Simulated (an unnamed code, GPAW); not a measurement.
# Energy-loss spectra of SbP (model structure) at finite momentum

What would EELS show for SbP (model structure) at finite q? The structure is a model built here, which may or may not match a known phase. The cell is first relaxed with the unnamed code.

Method: DFT, LDA, plane-wave PAW (GPAW data sets), scalar-relativistic, RPA, finite momentum transfer, in GPAW 26.7.0.

## 1. Starting point

The cell holds 2 atoms: 1 Sb and 1 P. Cell: a = 3.895 Å, b = 3.895 Å, c = 26.468 Å, α = 90.0°, β = 90.0°, γ = 60.0°. All As replaced by P in a single layer of SbAs. Vacuum lies along c. The height across the vacuum is the one that the program set for its solve, not the one typed.

## 2. Relaxation

The structure was built or cut out here, so it is relaxed before any spectrum is computed.

This step: DFT, LDA, plane-wave PAW, default files, scalar-relativistic, relaxation (unnamed code).

input.yaml

```yaml
crystal:
  lattice:
    - [3.8952475279, 0.0, 0.0]
    - [1.9476237639, 3.3733833132, 0.0]
    - [0.0, 0.0, 17.39222307]
  atoms:
    - { symbol: Sb, position: [0.6666666667, 0.6666666667, 0.53834886] }
    - { symbol: P, position: [0.0, 0.0, 0.46165114] }
  periodic: [true, true, false]
kpoints:
  mp_grid: { grid: [7, 7, 1] }
scf:
  occupations: { method: fermi_dirac, width: 0.05 }
hamiltonian:
  xc: lda
output:
  forces: true
  stress: true
relax:
  f_tol: 0.02
  max_steps: 50
  cell: {}
```

Launch:

```
$ dft run input.yaml --threads 1 --pin off --max-ram 4096MiB --backend cpu --events-out ev --progress --plain --runs-dir out
```

Numbers of over 12 decimals in the logs are rounded to 6 here.

The program printed:

```text
[...]
F+E_penalty+E_count = -7061.21878864 eV   max|allowed force component| = 1.477e-3 eV/Å   (the final SCF, on the basis selected at the relaxed cell)
  cell:  # Å, volume = 305.0504 Å³
    - [3.648051, 2.7035555478482426e-11, 0]
    - [1.824025, 3.159305, 0]
    - [0, 0, 26.467888]
  atoms:
    - { symbol: Sb, position: [0.666667, 0.666667, 0.355536] }
    - { symbol: P, position: [2.589854667985386e-19, -5.179709335904291e-19, 0.301570] }
[key lines of the parts left out:]
SCF converged after 6 iterations
Free energy (F): -7061.218789 eV
Fermi energy:    -4.883022 eV
P = ½ c Tr σ = -0.0099 N/m
```

Run time: 16 s. Hardware: 1 thread of Arm Neoverse V2, shared host; peak memory 0.39 GiB.

With the open boundary the program solves in a cell lengthened to 26.5 Å along the normal; volumes below are of that cell.

Step by step:

| step | energy less that of the first step (eV) | largest force component (eV/Å) | volume (Å³) |
| --- | --- | --- | --- |
| 1 | 0.0000 | 0.1725 | 347.79 |
| 2 | -0.1127 | 1.1346 | 315.03 |
| 3 | -0.1820 | 0.1656 | 307.28 |
| 4 | -0.1838 | 0.0181 | 304.49 |
| 5 | -0.1838 | 0.0006 | 305.05 |
| 6* | -0.1825 | 0.0015 | 305.05 |

Relaxation steps marked * repeat the geometry before them on a plane-wave basis chosen anew for their cell, so energy and pressure can jump there.

Forces are held to the 6 operations that the run works with; a distortion that breaks them can't arise in this run.

| cell as run | before | after | change |
| --- | --- | --- | --- |
| a (Å) | 3.895 | 3.648 | -6.3 % |
| b (Å) | 3.895 | 3.648 | -6.3 % |

The atoms that moved most (Å, along periodic axes as changes of fractional coordinates times the final cell, across vacuum about the mean position):

| atom | dx | dy | dz | length |
| --- | --- | --- | --- | --- |
| Sb1 | 0.000 | 0.000 | 0.047 | 0.047 |
| P2 | 0.000 | 0.000 | -0.047 | 0.047 |

Final coordinates:

```cif
data_structure
_symmetry_space_group_name_H-M 'P 1'
_symmetry_Int_Tables_number 1
_cell_length_a 3.6481
_cell_length_b 3.6481
_cell_length_c 26.4679
_cell_angle_alpha 90.000
_cell_angle_beta 90.000
_cell_angle_gamma 60.000
_cell_volume 305.05
loop_
_atom_site_label
_atom_site_type_symbol
_atom_site_fract_x
_atom_site_fract_y
_atom_site_fract_z
_atom_site_occupancy
Sb1 Sb 0.66667 0.66667 0.35554 1
P2 P 0.00000 0.00000 0.30157 1
```

The relaxation ends with a largest force component of 0.0015 eV/Å.

## 3. Ground state

First the ground state: is it a metal or has it a gap?

This step: DFT, LDA, plane-wave PAW (GPAW data sets), scalar-relativistic, ground state (GPAW 26.7.0).

The cell differs from the one that the last finished run ended in (c 26.468 → 17.392 Å).

gs.py

```python
from ase import Atoms
from ase.dft.bandgap import bandgap
from gpaw import GPAW, PW, FermiDirac

atoms = Atoms(['Sb', 'P'],
              cell=[[3.648050726748, -0.000000000029, 0.000000000000],
                    [1.824025363399, 3.159304603644, 0.000000000000],
                    [0.000000000000, 0.000000000000, 17.392223070000]],
              scaled_positions=[[0.666666666667, 0.666666666667, 0.541063592300],
                                [0.000000000000, 1.000000000000, 0.458936407700]],
              pbc=[True, True, False])
atoms.calc = GPAW(mode=PW(500), xc='LDA', kpts={'size': (7, 7, 1), 'gamma': True},
                  occupations=FermiDirac(0.05), maxiter=150, txt='gs.txt')
print('energy (eV)', atoms.get_potential_energy())
print('Fermi level (eV)', atoms.calc.get_fermi_level())
print('valence electrons', atoms.calc.get_number_of_electrons())
print('gap (eV)', bandgap(atoms.calc, output=None)[0])
print('direct gap (eV)', bandgap(atoms.calc, direct=True, output=None)[0])
atoms.calc.write('gs.gpw')
```

Launch:

```
$ OMP_NUM_THREADS=1 python gs.py
```

The program printed:

```text
__  _  _
 | _ |_)|_||  |
 |__||  | ||/\| - 26.7.0

Versions:
  Python: 3.12.14
  ASE:    3.29.0
  Numpy:  2.5.5
  Scipy:  1.18.1
  Libxc:  7.0.0

Input parameters:
  mode=PW(ecut=500.0),
  kpts=MonkhorstPack(size=(7, 7, 1), gamma=True),
  maxiter=150,
  occupations=Occupations(name='fermi-dirac', width=0.05, fixmagmom=False),
  xc=XC(name='LDA')

Diagonalizing LCAO Hamiltonian
Converting LCAO to pw mode

           Sb

[...]
|         11 |         0.803 |     0.000 |
|         12 |         0.803 |     0.000 |

Gap: 1.641 eV
Transition (v -> c):
  (s=0, k=0, n=9, [0.00, 0.00, 0.00]) -> (s=0, k=3, n=10, [0.29, 0.29, 0.00])
Direct/indirect transitions are different
Direct gap: 2.017 eV
Transition at: (s=0, k=3, n=9, [0.29, 0.29, 0.00])
vacuum-level: 2.749  # V

--- standard output ---
energy (eV) -10.560330
Fermi level (eV) -2.144120
valence electrons 20.0
gap (eV) 1.641393
direct gap (eV) 2.016786
[key lines of the parts left out:]
Converged in 11 steps
Free energy:     -10.560330
dipole moment: (-12.293229, -7.097499, 0.058679)  # |e|*Ang
```

Read-outs, printed or worked out from the files:

| Property | Result |
| --- | --- |
| energy | -10.56 eV |
| Fermi energy | -2.144 eV |
| gap on the k-mesh | 1.641 eV |
| direct gap on the mesh | 2.017 eV |
| electrons | 20 |

There is a gap, 1.64 eV on this mesh (points off the mesh can give less).

## 4. Bands for the response

The response needs many more empty bands than the density does.

This step: DFT, LDA, plane-wave PAW (GPAW data sets), scalar-relativistic, bands at fixed density (GPAW 26.7.0).

nscf.py

```python
from ase.dft.bandgap import bandgap
from gpaw import GPAW, FermiDirac

calc = GPAW('gs.gpw').fixed_density(kpts={'size': (24, 24, 1), 'gamma': True}, nbands=47, convergence={'bands': 41},
                                    occupations=FermiDirac(0.001), txt='nscf.txt')
print('gap (eV)', bandgap(calc, output=None)[0])
print('direct gap (eV)', bandgap(calc, direct=True, output=None)[0])
print('top band over the Fermi level (eV)', min(calc.get_eigenvalues(kpt=k)[40] for k in range(len(calc.get_ibz_k_points()))) - calc.get_fermi_level())
calc.write('full.gpw', mode='all')
```

Launch:

```
$ OMP_NUM_THREADS=1 python nscf.py
```

The program printed:

```text
Diagonalizing LCAO Hamiltonian
Converting LCAO to pw mode
convergence criteria:
- Maximum integral of absolute [eigenst]ate change: 4e-08 eV^2 / valence electron
maximum number of iterations: 150

SCF iterations
|iter     |      energy | eigst |  dens |
|iter:   1||             | +3.62 |       |
|iter:   2||             | +2.29 |       |
|iter:   3||             | +1.53 |       |
[...]
|iter:  17||             | -6.97 |       |
|iter:  18||             | -7.34 |       |
|iter:  19||             | -7.62c|       |
SCF steps: 19
  __  _  _
 | _ |_)|_||  |
 |__||  | ||/\| - 26.7.0

Versions:
  Python: 3.12.14
  ASE:    3.29.0
  Numpy:  2.5.5
  Scipy:  1.18.1
  Libxc:  7.0.0

Input parameters:
  mode=PW(ecut=500.0),
  convergence={'bands': 41},
  gpts=array([20, 20, 90]),
  kpts=MonkhorstPack(size=(24, 24, 1), gamma=True),
  maxiter=150,
  nbands=47,
  occupations=Occupations(name='fermi-dirac', width=0.001, fixmagmom=False),
  parallel={},
  xc=XC(name='LDA')

--- standard output ---
gap (eV) 1.560175
direct gap (eV) 2.013535
top band over the Fermi level (eV) 16.977614
```

Read-outs, printed or worked out from the files:

| Property | Result |
| --- | --- |
| gap on the k-mesh | 1.560 eV |
| direct gap on the mesh | 2.014 eV |

## 5. Loss at finite momentum

At finite momentum transfer the loss function −Im 1/ε shows plasmons and single-particle transitions.

This step: DFT, LDA, plane-wave PAW (GPAW data sets), scalar-relativistic, RPA, finite momentum transfer (GPAW 26.7.0).

eels.py

```python
import numpy as np
from gpaw.response.df import DielectricFunction

df = DielectricFunction('full.gpw', frequencies={'type': 'nonlinear', 'domega0': 0.03, 'omega2': 8},
                        ecut=30,
                        eta=0.1,
                        nbands=41,
                        truncation='2D',
                        txt='df.txt')
for i, q_c in enumerate([[0.0833333333, 0.0000000000, 0.0000000000], [0.1666666667, 0.0000000000, 0.0000000000], [0.3333333333, 0.0000000000, 0.0000000000], [0.5000000000, 0.0000000000, 0.0000000000], [0.7500000000, 0.0000000000, 0.0000000000], [1.0000000000, 0.0000000000, 0.0000000000]]):
    df.get_eels_spectrum(xc='RPA', q_c=np.array(q_c), filename=f'eels_{i}.csv')
```

Launch:

```
$ OMP_NUM_THREADS=1 python eels.py
```

The program printed:

```text
Using integrator: PointIntegrator
NonLinearFrequencyDescriptor(from 0.000 to 48.709 eV, 462 points)
Nonperiodic BCs:  [False False  True]
Using integrator: PointIntegrator
NonLinearFrequencyDescriptor(from 0.000 to 48.709 eV, 462 points)
Nonperiodic BCs:  [False False  True]

Calculating chi0 body with:
    Ground state adapter containing:
    Number of spins: 1
    Number of kpoints: 576
    Number of irreducible kpoints: 61
    Number of completely occupied states: 10
    Number of partially occupied states: 10

    Linear response parametrization:
    q_c: [0.0833333333, 0.0, 0.0]
    Number of frequency points: 462
    Planewave cutoff: 30.0
    Number of bands: 41
    Number of planewaves: 79
    Broadening (eta): 0.1

Integrating chi0 body.

Symmetries of q_c:
    Direct symmetries (Uq -> q): 2
    Indirect symmetries (TUq -> q): 0
In total 2 allowed symmetries.

300 groups of equivalent kpoints. 47.916667% reduction.

Integral kind: spectral function
```

This step gave:

| Item | Value |
| --- | --- |
| centre of weight of the strongest loss peak in the window | 8.943 eV |

The loss function −Im 1/ε(q,E) has structure finer than the step of the table below, so its rows give means over 1 eV, whole bins alone (the curve runs from 0 to 17.0 eV). Peaks (eV: height): q = 0.17 Å⁻¹ 8.7: 1.94; q = 0.33 Å⁻¹ 8.9: 0.760, 13.3: 0.989; q = 0.66 Å⁻¹ 7.8: 0.380; q = 0.99 Å⁻¹ 8.5: 0.199, 16.4: 0.291; q = 1.49 Å⁻¹ 11.0: 0.110, 13.2: 0.124.

The momentum lies along (0.87, -0.50, 0.00); shown as far as the bands summed reach, 17 eV; for a sheet the height is as the program scales it. The loss function −Im 1/ε(q,E) by energy loss; means over each step:

| energy loss (eV) | q = 0.17 Å⁻¹ | q = 0.33 Å⁻¹ | q = 0.66 Å⁻¹ | q = 0.99 Å⁻¹ | q = 1.49 Å⁻¹ |
| --- | --- | --- | --- | --- | --- |
| 1 | 0.00361 | 0.00196 | 0.00109 | 8.1e-4 | 4.5e-4 |
| 2 | 0.0338 | 0.0229 | 0.0120 | 0.00867 | 0.00390 |
| 3 | 0.0817 | 0.0511 | 0.0400 | 0.0276 | 0.0168 |
| 4 | 0.174 | 0.0639 | 0.0533 | 0.0426 | 0.0245 |
| 5 | 0.292 | 0.105 | 0.0584 | 0.0612 | 0.0415 |
| 6 | 0.448 | 0.153 | 0.0775 | 0.0913 | 0.0463 |
| 7 | 0.890 | 0.278 | 0.132 | 0.102 | 0.0645 |
| 8 | 1.36 | 0.474 | 0.311 | 0.139 | 0.0602 |
| 9 | 1.53 | 0.647 | 0.204 | 0.164 | 0.0772 |
| 10 | 1.12 | 0.632 | 0.194 | 0.121 | 0.0891 |
| 11 | 1.08 | 0.693 | 0.196 | 0.120 | 0.105 |
| 12 | 0.777 | 0.862 | 0.258 | 0.126 | 0.0916 |
| 13 | 0.505 | 0.924 | 0.298 | 0.142 | 0.113 |
| 14 | 0.307 | 0.704 | 0.424 | 0.174 | 0.104 |
| 15 | 0.233 | 0.472 | 0.501 | 0.200 | 0.116 |
| 16 | 0.208 | 0.409 | 0.510 | 0.252 | 0.150 |

## 6. Outcome

```json
{
  "centre of weight of the strongest loss peak in the window (loss at finite momentum, q = 0.17 per Å)": "8.94 eV"
}
```

In words: At q = 0.17 Å⁻¹ the loss function has distinct maxima near 8.7 eV and 11.1 eV. Heights and fine structure depend on the k-mesh and the broadening typed. Spin-orbit coupling is left out although heavy atoms are present. The window ends at 17 eV, and stronger loss can lie above it. Excitons are missing, and the LDA gap shifts the onset of loss.

[Machine, clock and banner lines and Python warnings are left out of the logs.]

[Logs are printed without paths, hosts, clocks, repeated set-up lines and the standing remarks that a program may print on its own settings, such as how far it seeks lower states.]

[Hosts, paths, dates, database ids (printed as entryN), source tags and the programs' standing remarks are cut or masked in the printed files.]
